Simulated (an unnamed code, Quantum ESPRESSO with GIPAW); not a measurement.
# From a shielding tensor to span, skew and asymmetry: 1H in CH3Br

A GIPAW calculation (PBEsol, plane-wave PAW, Quantum ESPRESSO with GIPAW in a patched development version; no macroscopic shape term) gives this shielding tensor, in ppm and Cartesian axes, for one H site of CH3Br (atom 9; bound to C; site symmetry m):

```
     16.602        0.000        0.000
      0.000       27.278       -0.767
      0.000        1.248       18.204
```

The cell is the Cmc2_1 form of a database entry, atoms relaxed, static and at 0 K.

To turn shieldings into shifts, lines fitted to measured solids are used. 1H: δ = (29.71 − σ) / 1.204, zero at TMS, fitted to 11 measured values, from Ca(BH4)2, Ca(OH)2, CsH2PO4, LiBH4, LiH, MgH2, NaH, NaOH and NH4H2PO4, with a scatter of 0.61 ppm r.m.s., with σ taken with the shape term of a sphere (6.3 ppm here). Kinds of site that fitted badly were split off after the misses were seen, so the scatter is that of the points kept.

**Task.** Find the isotropic shielding, the principal values, span and skew, and the reduced anisotropy and asymmetry, and turn them into shifts.

1. The isotropic value is a third of the trace: (16.602 + 27.278 + 18.204) / 3 = 20.69 ppm.

2. Line positions depend to first order on the symmetric part alone, (σ + σᵀ)/2. The antisymmetric part, at most 1.01 ppm here, drops out. Less the isotropic value, the symmetric part is

```
     -4.093        0.000        0.000
      0.000        6.583        0.240
      0.000        0.240       -2.491
```

3. For this traceless matrix D, let p = tr(D²)/6 = 11.07 and q = det(D)/2 = 33.67. With φ = arccos(q / p^(3/2)) / 3 = 7.96°, the eigenvalues are 2√p cos(φ + 120°·m): 6.59, -2.50 and -4.09. So σ11 = 16.60, σ22 = 18.20 and σ33 = 27.28 ppm.

4. Span Ω = σ33 − σ11 = 10.68 ppm. Skew κ = 3(σ_iso − σ22)/Ω = 0.70.

5. In the Haeberlen order, zz is the value farthest from σ_iso (27.28), yy the nearest (18.20). The reduced anisotropy is σ_zz − σ_iso = 6.59 ppm and η = (σ_yy − σ_xx)/(σ_zz − σ_iso) = 0.24.

6. On the shift scale δ = (29.71 − σ − 6.29) / 1.204: δ_iso = 2.26 ppm, δ11 = 5.66, δ22 = 4.33, δ33 = -3.21 ppm. From the shielding alone, a static powder pattern of a rigid site has its edges at δ11 and δ33 and its peak at δ22; dipolar couplings among these abundant spins would blur it. The line's scatter, 0.61 ppm, is the least error to expect on δ_iso. The slope was fitted to isotropic values, so its use on principal values is an assumption. The sphere's term is a rough estimate taken as isotropic; its anisotropy can move the principal values by a few ppm, most in hexagonal and trigonal cells, where this build's susceptibility is unreliable.

Measured cost of this study's runs, whether or not they are used above (PBEsol, H3CBr, 10 atoms, k-mesh 4×4×3, cutoff 65 Ry), all on 4 MPI ranks of Arm Neoverse N1, shared host:

| program | run | wall time |
| --- | --- | --- |
| Quantum ESPRESSO's pw.x | SCF | 69 s |
| Quantum ESPRESSO's gipaw.x | NMR shieldings | 12 min |

Each time is that of one step. Some steps read the files of earlier runs, which need not all be listed here.

[Banner, clock, file and message-heading lines were taken out of the pw.x and gipaw.x logs.]

[Logs are printed without paths, hosts, clocks, repeated set-up lines and the standing remarks that a program may print on its own settings, such as how far it seeks lower states.]

[Hosts, paths, dates, database ids (printed as entryN), source tags and the programs' standing remarks are cut or masked in the printed files.]

[This study's Quantum ESPRESSO runs used a patched development version (8.0dev).]
